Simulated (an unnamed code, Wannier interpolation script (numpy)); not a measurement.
# NbW: Hall response under strain, part 2 of 2

Aim: follow the Hall conductivities of NbW as the cell is strained.

unnamed code; PBE, plane waves, spinors with spin–orbit coupling; Wannier interpolation.

So far, spin Hall conductivity: step 4 (Berry-phase sums) -615.

## 7. Sums over the zone

Level of this step: Wannier interpolation of PBE plane-wave DFT on spinors with spin-orbit coupling, PAW potentials; rigid bands, intrinsic parts (Wannier interpolation script (numpy)).

The script again builds its own model from the overlaps and sums it.

Input file berry.in:

```
seed = w
model = projections
fermi_energy = 19.08137
temperature = 100
threads = 4
electrons = 11
meshes = 20 20 12  45 45 27  65 65 39
reduce_mesh = true
outer_window = 11.48 54.72
frozen_window = 11.48 22.08
subspace_iterations = 15
spread_steps = 150
start = atomic
l_leaves_out = 2 5  # p shells of the metals
broadening = 0.05
bands_file = bands.tsv
path = 0 0 0  -0.5 0.5 0  -0.37651797 0.62348203 0  0.37651797 0.37651797 0  0 0 0  0 0 0.5
check_window = 1.5
```

Started as:

```sh
$ python berry.py berry.in
```

Numbers of over 12 decimals in the logs are rounded to 6 here.

The log of the run:

```text
Wannier interpolation of Berry-phase quantities

 bands 86, functions 36, k-points 75 (5 5 3), neighbours 8
 states in the outer window: 60 to 68; frozen: 10 to 18
 subspace: Omega_I = 36.2948 A^2 after 15 iterations; least singular value of the projections 3.79e-02; spread descent 150 steps; share on the trial orbitals 0.9890
 total spread 44.2223 A^2
   n      centre (A)                     spread (A^2)
   1    0.8799   -0.0015    0.0008     1.3579
   2    0.8772   -0.0042    0.0031     1.3554
   3   -0.0009    0.6214   -0.6291     1.3716
   4   -0.0013   -0.6358   -0.6307     1.3784
   5   -0.8797   -0.0032    0.0010     1.3525
   6   -0.8783   -0.0010    0.0024     1.3557
[...]
sums are averaged over 16 operations of the point group (8 with time reversal)
 Fermi level of the model for 11 electrons at 100 K: 19.0586 eV (-23 meV from the typed one)

 bands on the path within 1.5 eV of the Fermi level: miss against the run's own, r.m.s. 33.0 meV, largest 156 meV (754 levels)
 model ready after 19 s

 anomalous Hall conductivity at the Fermi level (S/cm)
   mesh            T = 0: yz          zx          xy    |  T: yz          zx          xy       seconds   points summed
   20   20   12          0.0         0.0         0.0  |         0.0         0.0         0.0       3.0      4800
   45   45   27          0.0         0.0         0.0  |         0.0         0.0         0.0       5.5      9375
   65   65   39          0.0         0.0         0.0  |         0.0         0.0         0.0      15.2     25725
 mesh 20 20 12: spin Hall z:xy x:yz y:zx    -514.0    -643.7    -625.4; orbital    4120.9    4361.8    4100.6; Nernst   0.000   0.000   0.000
 mesh 45 45 27: spin Hall z:xy x:yz y:zx    -535.3    -655.5    -761.8; orbital    4130.5    4200.6    4074.2; Nernst   0.000   0.000   0.000
 mesh 65 65 39: spin Hall z:xy x:yz y:zx    -552.2    -660.7    -713.0; orbital    4118.9    4297.1    4078.7; Nernst   0.000   0.000   0.000
 largest part removed by the averaging on the shifted mesh 20 20 12 (noise of model and mesh): ahc 134, shc 42, ohc 56

 at the Fermi level, T = 100 K: states below 11.002, density of states 1.257 /eV a cell
[...]
plasma energies xx yy zz (eV):    7.262    7.330    7.505
[...]
spin Hall conductivity ((hbar/e) S/cm); rows current, columns field
   x         0.0        0.0        0.0
             0.0        0.0     -660.7
             0.0      606.4        0.0
   y         0.0        0.0      715.5
             0.0        0.0        0.0
          -713.0        0.0        0.0
   z         0.0     -552.2        0.0
           649.8        0.0        0.0
             0.0        0.0        0.0
 orbital (atom-centred) Hall conductivity ((hbar/e) S/cm); rows current, columns field
   x         0.0        0.0        0.0
             0.0        0.0     4297.1
             0.0    -4369.0        0.0
   y         0.0        0.0    -4067.7
             0.0        0.0        0.0
          4078.7        0.0        0.0
   z         0.0     4118.9        0.0
         -4267.7        0.0        0.0
             0.0        0.0        0.0
[...]
done after 43 s
```

Run time: 43 s. Hardware: 4 threads of AMD EPYC 9R14 (Zen 4), shared host; peak memory 0.43 GiB.

Counting electrons on the dense mesh moves the Fermi energy by -23 meV from the typed one; the mesh and smearing of the self-consistent run and the miss of the model all enter. All sums of the script use the moved value.

The model follows the run's bands within 1.5 eV of the Fermi energy to 33 meV r.m.s. and 156 meV at worst, inside the 50 and 400 meV that were set as limits.

On the meshes from coarse to fine the spin Hall component z:xy at 100 K reads -514, -535 and -552 (hbar/e) S/cm. The last step changes it by about 3 %, in the same direction as the step before and not much less, so it is still drifting.

## 8. The state with spin–orbit coupling, the unnamed code

The cell is changed (volume strain -0.030, counted from the unstrained cell), and the chain is run anew.

The cell differs from the one that the last finished run ended in (a 2.818 → 2.762 Å, b 2.818 → 2.762 Å, c 4.644 → 4.552 Å).

Input file input.yaml:

```yaml
crystal:
  lattice:
    - [1.60109046, -2.25065936, 0.0]
    - [1.60109046, 2.25065936, 0.0]
    - [0.0, 0.0, 4.55204205]
  atoms:
    - { symbol: Nb, position: [0.0, 0.0, 0.0] }
    - { symbol: W, position: [0.5, 0.5, 0.5] }
kpoints:
  mp_grid: { grid: [8, 8, 5] }
  band_path:
    path:
      - [0.0, 0.0, 0.0]
      - [-0.5, 0.5, 0.0]
      - [-0.3765179686, 0.6234820314, 0.0]
      - [0.3765179686, 0.3765179686, 0.0]
      - [0.0, 0.0, 0.0]
      - [0.0, 0.0, 0.5]
    npoints: 15
scf:
  occupations: { method: fermi_dirac, width: 0.05 }
  n_extra_bands: 27
  max_iter: 120
hamiltonian:
  xc: pbe
magnetization:
  noncollinear: true
  spin_orbit: true
output:
  write_bands: true
  eigenvalues: true
checkpoint:
  write: ck
```

Started as:

```sh
$ dft run input.yaml --threads 4 --pin off --max-ram 9216MiB --backend cpu --events-out ev --progress --plain --runs-dir out
```

The log of the run:

```text
[...]
Crystal: 2 atoms, lattice volume = 32.807 Å³
Basis set: ecut = 420 eV, 649 PW (Γ)
Bands: 54, of which v1, the nominal top of the filled ones, is band 27 counted from 1 (26 counted from 0)
Symmetry: 8 space group operations + 8 with time reversal
[...]
k-points: 63 of 320
Projection manifold: j_resolved (fully-relativistic pseudo-atomic orbitals)
[...]
k-point 0: bands = [... 23 lower, 20.2245, 20.2772, 20.2772, 20.5635, 20.5635, 22.3137, 22.3137, 23.4041, ... 23 higher]
  k-point 1: bands = [... 23 lower, 20.0237, 20.2257, 20.2257, 20.8920, 20.8920, 21.2634, 21.2634, 23.1750, ... 23 higher]
  k-point 2: bands = [... 23 lower, 19.5259, 19.6864, 19.6864, 20.0796, 20.0796, 22.0870, 22.0870, 22.8410, ... 23 higher]
  k-point 62: bands = [... 23 lower, 18.8424, 19.8467, 19.8467, 21.4728, 21.4728, 21.9933, 21.9933, 22.6924, ... 23 higher]
[key lines of the parts left out:]
SCF converged after 8 iterations
Magnetization: |M| = 0.0000 μB,  M = (+0.0000, +0.0000, +0.0000) μB
Free energy (F): -14962.825370 eV
Fermi energy:    20.482721 eV
```

Wall time 5.2 s (4 threads); peak memory 0.69 GiB.

Read from the output:

```yaml
fermi_energy: 20.48 eV
```

The run, held to time reversal, converged; its Fermi energy lies at 20.48 eV on this program's zero.

## 9. Overlaps and projections

The Wannier step is made anew for this run.

Trial orbitals: Nb 5s, Nb 5p, Nb 4d, W 6s, W 6p and W 5d (36 spinor functions). The windows are counted from the Fermi energy of the run before: outer to 38.5 eV above it, frozen to 3.0 eV.

input.yaml, the sections that differ from step 8:

```yaml
kpoints:
  mp_grid: { grid: [8, 8, 5] }
checkpoint:
  read: ck
output:
  wannier:
    kmesh: [5, 5, 3]
    projections:
      - { species: Nb, l: s, shell: 5 }
      - { species: Nb, l: p, shell: 5 }
      - { species: Nb, l: d, shell: 4 }
      - { species: W, l: s, shell: 6 }
      - { species: W, l: p, shell: 6 }
      - { species: W, l: d, shell: 5 }
    seedname: w
    disentanglement:
      window: [12.61, 59.02]
      frozen_window: [12.61, 23.48]
      conv_tol: 1.0e-07
      mix: 1.0
    minimise: true
    conv_tol: 1.0e-05
    max_iter: 1500
    write_tb: true
# crystal, scf, hamiltonian, magnetization: as in step 8
```

The log of the run:

```text
[...]
Crystal: 2 atoms, lattice volume = 32.807 Å³
Basis set: ecut = 420 eV, 649 PW (Γ)
Bands: 54, of which v1, the nominal top of the filled ones, is band 27 counted from 1 (26 counted from 0)
Symmetry: 8 space group operations + 8 with time reversal
[...]
k-points: 63 of 320
Projection manifold: j_resolved (fully-relativistic pseudo-atomic orbitals)
[...]
WARN: <dir> 2084 periodic images of 2034 elements of H(R) lie 4.88e-4 to 1.95e-3 Å beyond their element's nearest image, near the 9.77e-4 Å window within which an element is shared among its images; whether they share it moves the interpolated H(k) by 6.3e-2 eV (Frobenius norm, root mean square over the Brillouin zone); at the model's own mesh points H(k) does not change
[key lines of the parts left out:]
SCF converged after 2 iterations
Magnetization: |M| = 0.0000 μB,  M = (+0.0000, +0.0000, +0.0000) μB
Free energy (F): -14962.825370 eV
Fermi energy:    20.482716 eV
```

The job ended after 34 s (4 threads; peak memory 0.92 GiB).

Read from the output:

- gauge-invariant spread: 34.99 Å²
- total spread: 41.77 Å²
- line searches of the spread: 57
- subspace iterations: 593
- mean miss of frozen states between mesh points: 0.01130 eV

## 10. Interpolation on dense meshes

The script again builds its own model from the overlaps and sums it.

Input file berry.in:

```
seed = w
model = projections
fermi_energy = 20.48272
temperature = 100
threads = 4
electrons = 11
meshes = 20 20 12  40 40 24  60 60 36
reduce_mesh = true
outer_window = 12.61 57.66
frozen_window = 12.61 23.48
subspace_iterations = 15
spread_steps = 150
start = atomic
broadening = 0.05
bands_file = bands.tsv
path = 0 0 0  -0.5 0.5 0  -0.37651797 0.62348203 0  0.37651797 0.37651797 0  0 0 0  0 0 0.5
check_window = 1.5
```

Started as:

```sh
$ python berry.py berry.in
```

The log of the run:

```text
Wannier interpolation of Berry-phase quantities

 bands 86, functions 36, k-points 75 (5 5 3), neighbours 8
 states in the outer window: 60 to 68; frozen: 10 to 18
 subspace: Omega_I = 35.6670 A^2 after 15 iterations; least singular value of the projections 3.36e-02; spread descent 150 steps; share on the trial orbitals 0.9885
 total spread 43.2585 A^2
   n      centre (A)                     spread (A^2)
   1    0.8715   -0.0001    0.0000     1.3203
   2    0.0000   -0.6246   -0.6205     1.3442
   3    0.0001    0.6261   -0.6188     1.3439
   4   -0.0004   -0.6245    0.6209     1.3430
   5   -0.8716    0.0001    0.0000     1.3204
   6    0.8716    0.0002    0.0002     1.3201
[...]
sums are averaged over 16 operations of the point group (8 with time reversal)
 Fermi level of the model for 11 electrons at 100 K: 20.4528 eV (-30 meV from the typed one)

 bands on the path within 1.5 eV of the Fermi level: miss against the run's own, r.m.s. 29.5 meV, largest 101 meV (698 levels)
 model ready after 18 s

 anomalous Hall conductivity at the Fermi level (S/cm)
   mesh            T = 0: yz          zx          xy    |  T: yz          zx          xy       seconds   points summed
   20   20   12          0.0         0.0         0.0  |         0.0         0.0         0.0       3.2      4800
   40   40   24          0.0         0.0         0.0  |         0.0         0.0         0.0       5.0      7875
   60   60   36          0.0         0.0         0.0  |         0.0         0.0         0.0      13.5     22575
 mesh 20 20 12: spin Hall z:xy x:yz y:zx    -709.8    -656.2    -759.4; orbital    4454.2    4594.4    4581.0; Nernst   0.000   0.000   0.000
 mesh 40 40 24: spin Hall z:xy x:yz y:zx    -686.7    -673.1    -771.6; orbital    4480.8    4625.8    4581.3; Nernst   0.000   0.000   0.000
 mesh 60 60 36: spin Hall z:xy x:yz y:zx    -683.7    -676.2    -761.8; orbital    4482.8    4612.3    4584.0; Nernst   0.000   0.000   0.000
 largest part removed by the averaging on the shifted mesh 20 20 12 (noise of model and mesh): ahc 5, shc 18, ohc 27

 at the Fermi level, T = 100 K: states below 11.004, density of states 1.154 /eV a cell
[...]
plasma energies xx yy zz (eV):    8.296    8.462    7.905
[...]
spin Hall conductivity ((hbar/e) S/cm); rows current, columns field
   x         0.0        0.0        0.0
             0.0        0.0     -676.2
             0.0      613.9        0.0
   y         0.0        0.0      830.7
             0.0        0.0        0.0
          -761.8        0.0        0.0
   z         0.0     -683.7        0.0
           737.8        0.0        0.0
             0.0        0.0        0.0
 orbital (atom-centred) Hall conductivity ((hbar/e) S/cm); rows current, columns field
   x         0.0        0.0        0.0
             0.0        0.0     4612.3
             0.0    -4764.4        0.0
   y         0.0        0.0    -4519.7
             0.0        0.0        0.0
          4584.0        0.0        0.0
   z         0.0     4482.8        0.0
         -4634.8        0.0        0.0
             0.0        0.0        0.0
[...]
done after 40 s
```

Wall time 40 s (4 threads); peak memory 0.45 GiB.

Counting electrons on the dense mesh moves the Fermi energy by -30 meV from the typed one; the mesh and smearing of the self-consistent run and the miss of the model all enter. All sums of the script use the moved value.

The model follows the run's bands within 1.5 eV of the Fermi energy to 30 meV r.m.s. and 101 meV at worst, inside the 50 and 400 meV that were set as limits.

On the meshes from coarse to fine the spin Hall component z:xy at 100 K reads -710, -687 and -684 (hbar/e) S/cm. The last step changes it by under 1 %, so at the Fermi energy the sum has settled for this model.

## 11. The runs together

```
                 run  spin Hall conductivity ((hbar/e) S/cm)  miss along the path near the Fermi energy, r.m.s. (eV)  core-minutes
          unstrained                                    -615                                                  0.0305           4.7
volume strain +0.030                                    -552                                                  0.0330           4.4
volume strain -0.030                                    -684                                                  0.0295           5.3
```

The runs together, line z:xy. Spin Hall conductivity, z:xy against shift of the Fermi energy, zero at the neutral filling; values in (hbar/e) S/cm:

```
shift of the Fermi energy (eV)  unstrained  volume strain +0.030  volume strain -0.030
                         -1.50        -683                  -680                  -788
                         -1.40        -875                  -758                  -912
                         -1.30        -974                  -906                 -1179
                         -1.20       -1176                 -1036                 -1242
                         -1.10       -1120                 -1135                  -702
                         -1.00        -438                  -801                  -234
                         -0.90        -166                  -230                  -108
                         -0.80        -155                  -144                  -151
                         -0.65        -289                  -323                  -423
                         -0.55        -494                  -496                  -472
                         -0.45        -372                  -423                  -358
                         -0.35        -312                  -336                  -309
                         -0.25        -353                  -320                  -437
                         -0.15        -587                  -522                  -543
                         -0.05        -527                  -490                  -596
                          0.00        -615                  -552                  -684
                          0.05        -697                  -640                  -753
                          0.15        -792                  -778                  -795
                          0.25        -782                  -797                  -750
                          0.35        -616                  -633                  -612
                          0.45        -528                  -542                  -525
                          0.55        -490                  -531                  -450
                          0.65        -551                  -571                  -533
                          0.80        -534                  -548                  -522
                          0.90        -485                  -488                  -476
                          1.00        -427                  -430                  -422
                          1.10        -368                  -368                  -365
                          1.20        -274                  -270                  -290
                          1.30       -45.6                   -30                 -66.5
                          1.40         262                   218                   232
                          1.50        86.3                  -8.6                   125
```

The three components z:xy, x:yz and y:zx, in (ħ/e) S/cm:

```
                 run  z:xy  x:yz  y:zx
          unstrained  -615  -682  -708
volume strain +0.030  -552  -661  -713
volume strain -0.030  -684  -676  -762
```

## 12. Results

```
spin Hall conductivity z:xy, unstrained           : -615 (hbar/e) S/cm
spin Hall conductivity z:xy, volume strain +0.030 : -552 (hbar/e) S/cm
spin Hall conductivity z:xy, volume strain -0.030 : -684 (hbar/e) S/cm
```

The component that moves most, z:xy, spans -684 to -552 (ħ/e) S/cm over the 3 runs whose values stand. Atoms moved with the cell and were not relaxed. The key l_leaves_out is set in some of the runs alone, so the orbital Hall values in their logs rest on different operators. Some of the Wannier steps also ran the program's own minimisation, which adds to their cost and isn't used in the sums. Only the intrinsic part is computed; wherever there are carriers, scattering adds side-jump and skew parts of either sign. The cell comes from a database of computed structures and need not be a phase that has been made.

[Logs and program files are shortened in this print: banners, set-up blocks, solver, clock and traceback lines can be left out without a mark of their own.]

[Logs are printed without paths, hosts, clocks, repeated set-up lines and the standing remarks that a program may print on its own settings, such as how far it seeks lower states.]

[Hosts, paths, dates, database ids (printed as entryN), source tags and the programs' standing remarks are cut or masked in the printed files.]

[Where a cell is said to come from a database of computed structures, the database is the Materials Project.]

[Lattice constants of own cells that a recipe calls measured were typed without a cited source.]
